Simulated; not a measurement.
**Bilayer T-MnBr2: surface electronic structure**

Wanted: the bands by layer, the work function or ionisation potential, and valence spectra of bilayer T-MnBr2.

Method: DFT, r2SCAN, plane-wave PAW, default files, scalar-relativistic.

**1. The starting structure**

The structure is trigonal, space group R-3m (No. 166). The conventional cell has a = 3.875 Å, b = 3.875 Å, c = 19.810 Å, α = 90.00°, β = 90.00°, γ = 120.00°. Nearest to Br lie 3 Mn at 2.70 Å. Mn has 6 Br at 2.70 Å nearest. Farther neighbours and most contacts between anions are not listed.

**2. The crystal that the slab is cut from**

The crystal itself, as given and without relaxation, is the reference for what the surface changes.

The input, input.yaml:

```yaml
crystal:
  lattice:
    - [1.9372502327, 1.1184719433, 6.6032031419]
    - [-1.9372502327, 1.1184719433, 6.6032031419]
    - [0.0, -2.2369438867, 6.6032031419]
  atoms:
    - { symbol: Br, position: [0.25739096, 0.25739096, 0.25739096] }
    - { symbol: Br, position: [0.74260904, 0.74260904, 0.74260904] }
    - { symbol: Mn, position: [0.0, 0.0, 0.0], spin: 4.0 }
magnetization:
  spin_polarized: true
kpoints:
  mp_grid: { grid: [8, 8, 8] }
scf:
  occupations: { method: fermi_dirac, width: 0.02 }
  n_extra_bands: 12
hamiltonian:
  xc: r2scan
  pseudopotentials: { kind: paw }
output:
  forces: true
  stress: true
  efg: { contact_densities: true }
  dos:
    projected: true
    de: 0.05
    e_range: [-30, 12]
    nscf_kmesh: { grid: [12, 12, 12] }
```

Started as:

```
$ dft run input.yaml --threads 4 --pin off --max-ram 12288MiB --backend cpu --events-out ev --progress --plain --runs-dir out
```

Numbers of over 12 decimals in the logs are rounded to 6 here.

What it wrote:

```text
basis.fft_grid_basis auto: the FFT boxes are laid along the combinations [[1, 0, -1], [0, 1, -1], [0, 0, 1]] of the cell's own vectors, 3.875, 3.875 and 6.972 Å long. The dense box has 30×30×54 points. Along the cell's own vectors, as sized, it would have 54×54×54, 3.24 times as many. Of the 12 symmetry operations that the crystal satisfies within crystal.symmetry.tolerance (time reversal apart; of a slab, those that [...]
scf.n_extra_bands = 12 over 15 filled bands (N_el = 29.0): the run solves 27 bands
Engine: dft, x86_64-unknown-linux-gnu
Pseudopotentials: kind: paw
Pseudopotential: Br, paw, valence charge 7, recommended cutoff 500 eV (meta_gga), Br.paw
Pseudopotential: Mn, paw, valence charge 15, recommended cutoff 500 eV (meta_gga), Mn.paw
Functional definition: r2SCAN
  parameter k0 = 0.174
  parameter k1 = 0.065
  parameter a1 = 4.9479
  exchange = r2scan_x(k0 = k0, k1 = k1, a1 = a1)
  correlation = r2scan_c
Crystal: 3 atoms, lattice volume = 85.845 Å³
Basis set: ecut = 500 eV, 2161 PW (Γ), FFT grids on a1−a3, a2−a3, a3, exchange–correlation on 120×120×216 points (64 copies of the dense FFT grid, shifted against one another)
Bands: 27, of which v1, the nominal top of the filled ones, is band 15 counted from 1 (14 counted from 0)
Symmetry: 12 space group operations
Space group: R-3m (ITA 166), of the structure as read, at distance tolerance 4.4e-5 Å
Magnetic group: BNS 166.97 (UNI 1327), of the structure as read, at distance tolerance 4.4e-5 Å
k-points: 65 of 512
Non-local potential: Br, projectors of the file, l = 0: 2, l = 1: 2, l = 2: 2
Non-local potential: Mn, projectors of the file, l = 0: 3, l = 1: 2, l = 2: 3, l = 3: 1
PAW form: soft (Blöchl's): semilocal exchange-correlation on the pseudo side does not see the compensation charge
PAW frozen core: Br, regenerated for the run's functional (the file was generated under x = pbe(κ = 0.804, μ = 0.219515), c = pbe(β = 0.066725))
PAW frozen core: Mn, regenerated for the run's functional (the file was generated under x = pbe(κ = 0.804, μ = 0.219515), c = pbe(β = 0.066725))
PAW one-centre angular grid: Br, 302 points (default); XC on 160 Gauss nodes
PAW one-centre angular grid: Mn, 590 points (default); XC on 160 Gauss nodes
Initial density: superposition of atomic densities (chi_scale 0.1, normalization cell, long waves kept (reshape's long-wave potential 0.23 eV rms))
Starting moments: Σ|m| = 4 μB on 1 of 3 sites
Initial wavefunctions: pseudopotential atomic-orbital guess
Functional: x = r2scan, c = r2scan; τ floored in thin density (d = 2e-4 eV/Å³)
SCF iter   1: F=—  HF=-9495.415268 eV  |F-HF|=—  |Δ(HF+E_count)|=         —  Δρ=9.12e-2 (↑9.12e-2 ↓3.91e-2)  dr2=1.82e1  dr2_τ=3.55e-2  dr2_m=7.99e-1  M=4.942 μB ∫|m|=4.944 μB  β_m=1.00  ethr=3.10e-3  ⟨swp⟩=6.3  Hψ=17544  notcnv=0  defer=42
Mixer restart at iter 1: flushing history
preconditioner: auto → Kerker (q_TF=auto, 2.277 Å⁻¹)  [metal: Δε(μ)=0.005 eV  Ē_g=13.311 eV  σ=0.020 eV  W_gap=0.07  n_scr=22 (ndim 8)  ℏωp=18.4 eV  f_vac=0.095  D(μ)=2.31/eV (n_scr^D=16)]
spin=Collinear: Kerker preconditioning applied to the charge; magnetization (m = ρ↑ − ρ↓) channel mixes plain (no charge-response kernel on spin).
SCF iter   2: F=—  HF=-9493.760192 eV  |F-HF|=—  |Δ(HF+E_count)|=    1.66e0  Δρ=3.00e-2 (↑3.00e-2 ↓2.31e-2)  dr2=5.11e0  dr2_τ=2.94e-2  dr2_m=1.66e-2  M=5.000 μB ∫|m|=5.006 μB  β_m=1.00  ethr=3.10e-3  ⟨swp⟩=3.0  Hψ=8332  notcnv=0  defer=577  κ⁻¹=1.0e0(r=1)
preconditioner: auto → Resta (q_TF=auto, 2.277 Å⁻¹)  ε∞=2.9  [insulator: Δε(μ)=1.041 eV  Ē_g=13.397 eV  σ=0.020 eV  W_gap=1.00  n_scr=22 (ndim 8)  ℏωp=18.4 eV  f_vac=0.077  D(μ)=0.00/eV (n_scr^D=0)  ε∞_Penn≈2.9]
spin=Collinear: Resta preconditioning applied to the charge; magnetization (m = ρ↑ − ρ↓) channel mixes plain (no charge-response kernel on spin).
SCF iter   3: F=—  HF=-9493.238307 eV  |F-HF|=—  |Δ(HF+E_count)|=   5.22e-1  Δρ=1.01e-2 (↑1.01e-2 ↓8.06e-3)  dr2=5.45e-1  dr2_τ=3.23e-3  dr2_m=9.96e-3  M=5.000 μB ∫|m|=5.012 μB  β_m=1.00  ethr=3.10e-3  ⟨swp⟩=3.2  Hψ=7566  notcnv=0  defer=632  κ⁻¹=3.7e-2(r=2)
SCF iter   4: F=—  HF=-9493.306739 eV  |F-HF|=—  |Δ(HF+E_count)|=   6.84e-2  Δρ=8.56e-3 (↑3.94e-3 ↓8.56e-3)  dr2=8.30e-2  dr2_τ=2.09e-3  dr2_m=9.98e-3  M=5.000 μB ∫|m|=5.004 μB  β_m=1.00  ethr=1.88e-3  ⟨swp⟩=2.3  Hψ=6462  notcnv=0  defer=723  κ⁻¹=4.7e-3(r=3)
SCF iter   5: F=—  HF=-9493.360999 eV  |F-HF|=—  |Δ(HF+E_count)|=         —  Δρ=2.02e-3 (↑1.86e-3 ↓2.02e-3)  dr2=1.81e-2  dr2_τ=1.68e-4  dr2_m=3.84e-5  M=5.000 μB ∫|m|=5.003 μB  β_m=1.00  ethr=2.86e-4  ⟨swp⟩=2.5  Hψ=5776  notcnv=0  defer=754
Mixer restart at iter 5: flushing history
SCF iter   6: F=—  HF=-9493.386938 eV  |F-HF|=—  |Δ(HF+E_count)|=   2.59e-2  Δρ=1.89e-3 (↑1.59e-3 ↓1.89e-3)  dr2=1.05e-2  dr2_τ=9.15e-5  dr2_m=4.63e-5  M=5.000 μB ∫|m|=5.003 μB  β_m=1.00  ethr=6.23e-5  ⟨swp⟩=2.0  Hψ=4337  notcnv=0  defer=754  κ⁻¹=1.0e0(r=1)
SCF iter   7: F=—  HF=-9493.412606 eV  |F-HF|=—  |Δ(HF+E_count)|=   2.57e-2  Δρ=1.43e-3 (↑1.10e-3 ↓1.43e-3)  dr2=5.78e-3  dr2_τ=4.93e-5  dr2_m=4.06e-5  M=5.000 μB ∫|m|=5.002 μB  β_m=1.00  ethr=3.63e-5  ⟨swp⟩=2.0  Hψ=5581  notcnv=0  defer=754  κ⁻¹=5.9e-2(r=2)
SCF iter   8: F=—  HF=-9493.427696 eV  |F-HF|=—  |Δ(HF+E_count)|=   1.51e-2  Δρ=4.00e-4 (↑4.00e-4 ↓3.46e-4)  dr2=7.01e-4  dr2_τ=5.47e-6  dr2_m=5.07e-6  M=5.000 μB ∫|m|=5.002 μB  β_m=1.00  ethr=1.99e-5  ⟨swp⟩=2.0  Hψ=6193  notcnv=0  defer=754  κ⁻¹=8.6e-3(r=3)
SCF iter   9: F=—  HF=-9493.427836 eV  |F-HF|=—  |Δ(HF+E_count)|=   1.41e-4  Δρ=2.96e-4 (↑2.17e-4 ↓2.96e-4)  dr2=1.69e-4  dr2_τ=5.11e-6  dr2_m=4.34e-6  M=5.000 μB ∫|m|=5.002 μB  β_m=1.00  ethr=2.42e-6  ⟨swp⟩=2.8  Hψ=5615  notcnv=0  defer=754  κ⁻¹=7.5e-3(r=4)
SCF iter  10: F=—  HF=-9493.427867 eV  |F-HF|=—  |Δ(HF+E_count)|=   3.04e-5  Δρ=1.04e-4 (↑9.75e-5 ↓1.04e-4)  dr2=2.64e-5  dr2_τ=5.31e-7  dr2_m=2.44e-7  M=5.000 μB ∫|m|=5.002 μB  β_m=1.00  ethr=5.84e-7  ⟨swp⟩=2.0  Hψ=5678  notcnv=0  defer=754  κ⁻¹=2.5e-3(r=5)
SCF iter  11: F=—  HF=-9493.427942 eV  |F-HF|=—  |Δ(HF+E_count)|=   7.57e-5  Δρ=6.62e-5 (↑6.62e-5 ↓5.77e-5)  dr2=1.15e-5  dr2_τ=1.55e-7  dr2_m=8.81e-8  M=5.000 μB ∫|m|=5.002 μB  β_m=1.00  ethr=9.11e-8  ⟨swp⟩=2.4  Hψ=5413  notcnv=0  defer=754  κ⁻¹=4.0e-4(r=6)
SCF iter  12: F=—  HF=-9493.427996 eV  |F-HF|=—  |Δ(HF+E_count)|=   5.37e-5  Δρ=2.11e-5 (↑1.79e-5 ↓2.11e-5)  dr2=1.58e-6  dr2_τ=8.10e-9  dr2_m=1.33e-8  M=5.000 μB ∫|m|=5.002 μB  β_m=1.00  ethr=3.98e-8  ⟨swp⟩=2.1  Hψ=5020  notcnv=0  defer=754  κ⁻¹=1.9e-5(r=7)
SCF iter  13: F=—  HF=-9493.427999 eV  |F-HF|=—  |Δ(HF+E_count)|=   3.36e-6  Δρ=7.77e-6 (↑7.77e-6 ↓7.56e-6)  dr2=2.14e-7  dr2_τ=1.93e-9  dr2_m=5.36e-9  M=5.000 μB ∫|m|=5.002 μB  β_m=1.00  ethr=5.45e-9  ⟨swp⟩=2.5  Hψ=5133  notcnv=0  defer=754  κ⁻¹=7.2e-6(r=8)
SCF iter  14: F=—  HF=-9493.428000 eV  |F-HF|=—  |Δ(HF+E_count)|=   5.83e-7  Δρ=4.59e-6 (↑4.59e-6 ↓4.32e-6)  dr2=4.81e-8  dr2_τ=8.51e-10  dr2_m=1.36e-9  M=5.000 μB ∫|m|=5.002 μB  β_m=1.00  ethr=7.38e-10  ⟨swp⟩=2.0  Hψ=5296  notcnv=0  defer=754  κ⁻¹=3.0e-6(r=8)
SCF iter  15: F=-9493.428000 eV  HF=-9493.428000 eV  |F-HF|=1.45e-8  |Δ(HF+E_count)|=   5.16e-8  Δρ=2.42e-6 (↑2.42e-6 ↓2.19e-6)  dr2=1.51e-8  dr2_τ=1.96e-10  dr2_m=6.37e-11  M=5.000 μB ∫|m|=5.002 μB  ethr=1.66e-10  ⟨swp⟩=9.7  Hψ=19315  notcnv=0
SCF 1 converged in 15 iterations: F = -9493.428000 eV  dr2 = 1.51e-8
  greatest PAW one-centre occupation: 1.006 electrons in one spin orbital (limit 2), on the Mn atom at site 2 (counted from 0), in its partial waves of l = 1
this state was not tested for a lower state beside it, because the mixer in use, unlike msr1, does not test its closes by its own steps (another_mixer; see scf.mixing.algorithm and scf.lower_state_search)
NSCF: frozen V_eff on 189 k-points
SCF converged after 15 iterations
Magnetization: 5.0000 μB (17.0000 up, 12.0000 down)
Absolute magnetization: 5.0017 μB (∫|ρ↑−ρ↓|, with the PAW one-centre terms)
Spin contamination: 0.0087 ħ² per cell (⟨S²⟩ above its minimum at these occupations)
Per-site moments (μB) at R_I (Å): [(0.087767, 1.112000), (0.087767, 1.112000), (4.523790, 1.112000)]
Free energy (F): -9493.428000 eV
Harris-Foulkes:  -9493.428000 eV  (|F-HF|=1.45e-8)
Internal energy: -9493.428000 eV  (E = F + TS)
E sigma→0 (E₀):  -9493.428000 eV
Fermi energy:    4.971551 eV
--- Per-component energies (eV) ---
  E_band       = -451.649753
  E_kinetic    = 565.718664
  E_local      = -3892.241558  (includes V_loc(G=0)·N_el)
  E_nonlocal   = 397.216849
  E_hartree    = 1595.748668
  E_xc         = -607.613799
  E_vxc        = -384.839908  (∫ρ·V_xc dr)
  E_paw        = -5860.559551  (= ΣΔE_a)
  E_vpaw       = -351.158963  (= ΣTr[D̂ρ^β])
  E_aug_tail   = -0.000005  (compensation charges beyond the density's cutoff)
  E_vtau       = 22.154501  (kinetic-family band-sum trace: ∫τ·v_τ [+ j·A + Jᵃ·Aᵃ] dr)
  E_ewald      = -1691.097837
  E_core_change = -0.599431  (= ΣΔE_core)
  E_smearing   = -0.000000  (= −TS)
  E_closure    = -0.000000  (closes the sum)
  Σ components = -9493.428000   (vs F -9493.428000, Δ=0.00e0)
--- Forces (eV/Å), atoms counted from 1 ---
  atom   1  Br     0.00000000     0.00000000    -0.01653465
  atom   2  Br    -0.00000000    -0.00000000     0.01653465
  atom   3  Mn    -0.00000000     0.00000000     0.00000000
  max |Σ_I F_I| component: 3.47e-18 eV/Å
--- Stress (GPa, compression-positive) ---
       -0.077774       0.000000      -0.000000
        0.000000      -0.077774      -0.000000
       -0.000000      -0.000000      -0.030388
  P = ⅓ Tr σ = -0.0620 GPa (-0.620 kbar)
--- PAW observables at the nuclei: V_zz in 10²¹ V/m², potentials from the cell's mean, atoms counted from 1 ---
  atom   1  Br V_zz =    -3.603955   η = 0.0000   by run symmetry: allowed
            electrostatic potential = -4906.081376 V   contact ρ = 292999.768225 e/Å³   contact ρ_s (e/Å³): all electrons +2.563118, valence +2.348327
  atom   2  Br V_zz =    -3.603955   η = 0.0000   by run symmetry: allowed
            electrostatic potential = -4906.081376 V   contact ρ = 292999.768225 e/Å³   contact ρ_s (e/Å³): all electrons +2.563118, valence +2.348327
  atom   3  Mn V_zz =    +0.418262   η = 0.0000   by run symmetry: allowed
            electrostatic potential = -3024.355461 V   contact ρ = 87687.887328 e/Å³   contact ρ_s (e/Å³): all electrons -2.503133, valence +7.658199
--- Band table (eV; the first three rows and the last of 130) ---
  k-point 0 ↑: bands = [... 11 lower, 1.5494, 2.3267, 2.3267, 2.3523, 3.6253, 3.6253, 7.2887, 9.0610, ... 8 higher]
  k-point 1 ↑: bands = [... 11 lower, 1.4072, 2.0777, 2.2946, 2.3359, 3.3023, 3.5559, 7.9145, 9.6904, ... 8 higher]
  k-point 2 ↑: bands = [... 11 lower, 1.2948, 1.7255, 2.0140, 2.0951, 3.0896, 3.4691, 8.8534, 10.0192, ... 8 higher]
  k-point 64 ↓: bands = [... 11 lower, 2.4078, 6.6981, 6.6981, 6.8480, 7.6979, 7.6979, 9.6838, 9.6931, ... 8 higher]
```

Run time: 21 s. Hardware: 4 threads of Intel Xeon Platinum 8488C (Sapphire Rapids), shared host; peak memory 0.92 GiB; 76 s of CPU time.

In the SCF lines HF is the Harris–Foulkes energy and dr2 the Hartree energy of the density residual, in eV; the loop may stop once dr2 is under the threshold and the program's other checks hold. Hψ counts applications of the Hamiltonian.

This step gave:

```yaml
free_energy: -9493.4280 eV
fermi_energy: 4.972 eV
magnetization: 5 μB
absolute_magnetization: 5.002 μB
site_moments: 0.08777, 0.08777, 4.524 μB
symmetry_operations: 12
pressure: -0.06198 GPa
gap_on_the_k_mesh: 2.605 eV
zero_of_energy: valence-band maximum
share_of_occupied_states_in_no_projected_shell: 0.0068 of the occupied states in the window
```

Maxima picked by a test of local sharpness, so broad peaks and shoulders can be missing; peaks within 0.45 eV of a curve's cut are left out. Valence peaks, by row:

| photon energy (eV) | binding energy (eV) | height (% of the maximum within 13 eV) | main shell | its share (%) |
| --- | --- | --- | --- | --- |
| 21.2 | 3.695 | 69.61 | Br 4p | 94.64 |
| 21.2 | 2.195 | 100 | Br 4p | 93.38 |
| 21.2 | 0.295 | 47.91 | Br 4p | 93.87 |
| 40.8 | 14.7 | 5.351 | Br 4s | 80.34 |
| 40.8 | 3.595 | 60.74 | Mn 3d | 67.54 |
| 40.8 | 2.245 | 100 | Mn 3d | 72.12 |
| 40.8 | 0.345 | 45.33 | Mn 3d | 70.36 |
| 1487 | 14.7 | 63.24 | Br 4s | 98.32 |
| 1487 | 3.695 | 70.78 | Br 4p | 86.18 |
| 1487 | 2.195 | 100 | Br 4p | 86.46 |
| 1487 | 0.345 | 47.82 | Br 4p | 86.86 |
| 2150 | 14.7 | 80.3 | Br 4s | 98.57 |
| 2150 | 3.695 | 72.03 | Br 4p | 89.28 |
| 2150 | 2.195 | 100 | Br 4p | 91.16 |
| 2150 | 0.345 | 48 | Br 4p | 91.22 |
| 5415 | 14.7 | 165 | Br 4s | 98.98 |
| 5415 | 3.745 | 75.31 | Br 4p | 88.42 |
| 5415 | 2.195 | 100 | Br 4p | 94.78 |
| 5415 | 0.345 | 48.4 | Br 4p | 94.08 |

The spectra weight each projected shell by its atomic cross section (Dirac–Hartree–Slater) and angular factor, for linear light with the analyser at 0° from the polarisation. Broadening, on top of any smearing of the DOS itself: a Gaussian of 0.2 eV and a Lorentzian of 0.2 eV plus 0.08 times the binding energy (full widths), Fermi edge at 20 K. Curves are cut 10 eV under the photon energy, above any shell that the free atom's threshold puts out of reach, or at the lower edge of the window: 11.2 eV at 21.2 eV, 16.9 eV at 40.8 eV, 16.9 eV at 1486.7 eV, 16.9 eV at 2150 eV and 16.9 eV at 5414.7 eV. Dipole terms alone, which is rough above 3 keV; no background, satellites or final-state effects.

How the area divides among the shells (%):

| shell | 21.2 eV | 40.8 eV | 1486.7 eV | 2150 eV | 5414.7 eV |
| --- | --- | --- | --- | --- | --- |
| Br 4s | 0.0 | 3.9 | 33.3 | 38.6 | 56.2 |
| Br 4p | 94.7 | 32.1 | 59.0 | 56.7 | 41.6 |
| Mn 4s | 0.1 | 0.5 | 1.1 | 1.2 | 1.5 |
| Mn 3d | 5.2 | 63.5 | 6.5 | 3.4 | 0.6 |

Cross sections used, in Mb an electron:

| shell | 21.2 eV | 40.8 eV | 1486.7 eV | 2150 eV | 5414.7 eV |
| --- | --- | --- | --- | --- | --- |
| Br 4s | - | 0.062 | 0.0013 | 6.3e-4 | 9.5e-5 |
| Br 4p | 3.2 | 0.20 | 8.7e-4 | 3.7e-4 | 3.2e-5 |
| Mn 4s | 0.060 | 0.059 | 3.0e-4 | 1.4e-4 | 1.8e-5 |
| Mn 3d | 1.2 | 1.7 | 2.8e-4 | 7.0e-5 | 1.6e-6 |

This run is spin-polarised, with a net moment of 5.00 μB a cell.

(Continued in part 2 of 3.)

[Logs are printed without paths, hosts, clocks, repeated set-up lines and the standing remarks that a program may print on its own settings, such as how far it seeks lower states.]

[Hosts, paths, dates, database ids (printed as entryN), source tags and the programs' standing remarks are cut or masked in the printed files.]

[Maps of the electrostatic potential energy from the program leave out the sawtooth potential of an applied field or a dipole correction, so their vacuum need not be flat; work functions include it.]
